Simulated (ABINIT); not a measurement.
BN (P6_3/mmc), treated twice.

The structure is hexagonal, space group P6_3/mmc (No. 194). The conventional cell has a = 2.504 Å, b = 2.504 Å, c = 6.661 Å, α = 90.00°, β = 90.00°, γ = 120.00°. Nearest to B lie 3 N at 1.45 Å. N has 3 B at 1.45 Å nearest. Farther neighbours and most contacts between anions are not listed.

```
B N
1.0
     2.50399    0.00000    0.00000
    -1.25199    2.16852    0.00000
     0.00000    0.00000    6.66120
B N
2 2
Direct
  0.33333 0.66667 0.25000
  0.66667 0.33333 0.75000
  0.33333 0.66667 0.75000
  0.66667 0.33333 0.25000
```

The cell and positions come from the Crystallography Open Database and are kept as given unless a step says otherwise.

The first (ABINIT, G0W0 on PBE, norm-conserving files, 6×6×4 mesh, 115 bands, screening to 190.5 eV, Godby-Needs plasmon pole) moved the gap on the mesh from 4.31 eV to 5.77 eV.

**Question.** What gap does the second give (ABINIT, G0W0 on PBE, norm-conserving files, 6×6×4 mesh, 115 bands, screening to 190.5 eV, Engel-Farid plasmon pole)?

5.85 eV, that is +0.08 eV from the first. These two treatments agree here; that need not hold for other pole counts or grids.

In the G0W0 run levels were corrected at 3 k points alone, so a gap called «on the mesh» is the least over those, and an edge elsewhere would be missed.

The 6×6×4 mesh is coarse for this cell, which bears on the long-range parts of exchange and screening.

Wall times in the study that this comes from, which may hold more runs than are used here (ABINIT, PBE, BN, 4 atoms, k-mesh 6×6×4, cutoff 36 Ha), all on 8 MPI ranks of Arm Neoverse V1, shared host:

| run | bands | screening cutoff | frequencies | runs | wall time |
| --- | --- | --- | --- | --- | --- |
| states at fixed density | 123 | – | – | 1 | 39 s |
| screening | 115 | 7 Ha | plasmon pole | 1 | 50 s |
| G0W0 self-energy | 115 | 7 Ha | plasmon pole | 2 | 7.1 to 15 s each |

Each time is that of one step. Some steps read the files of earlier runs, which need not all be listed here.

[Paths, hosts, dates, memory and timing lines, banners, echoed tables and standing remarks are left out of the program output.]

[Logs are printed without paths, hosts, clocks, repeated set-up lines and the standing remarks that a program may print on its own settings, such as how far it seeks lower states.]

[Runs of the session that timed out or met a known fault of the program may be left out.]

[Hosts, paths, dates, database ids (printed as entryN), source tags and the programs' standing remarks are cut or masked in the printed files.]

[G0W0 gaps are taken among the corrected bands and points alone; a level outside them can change the order at an edge.]

[Where the unnamed code stands beside ABINIT at settings called matched, ABINIT's density can come from a denser mesh and the files from another edition; pairs whose starting gaps differed by over 0.03 eV were left out, so agreement reads better than it is.]
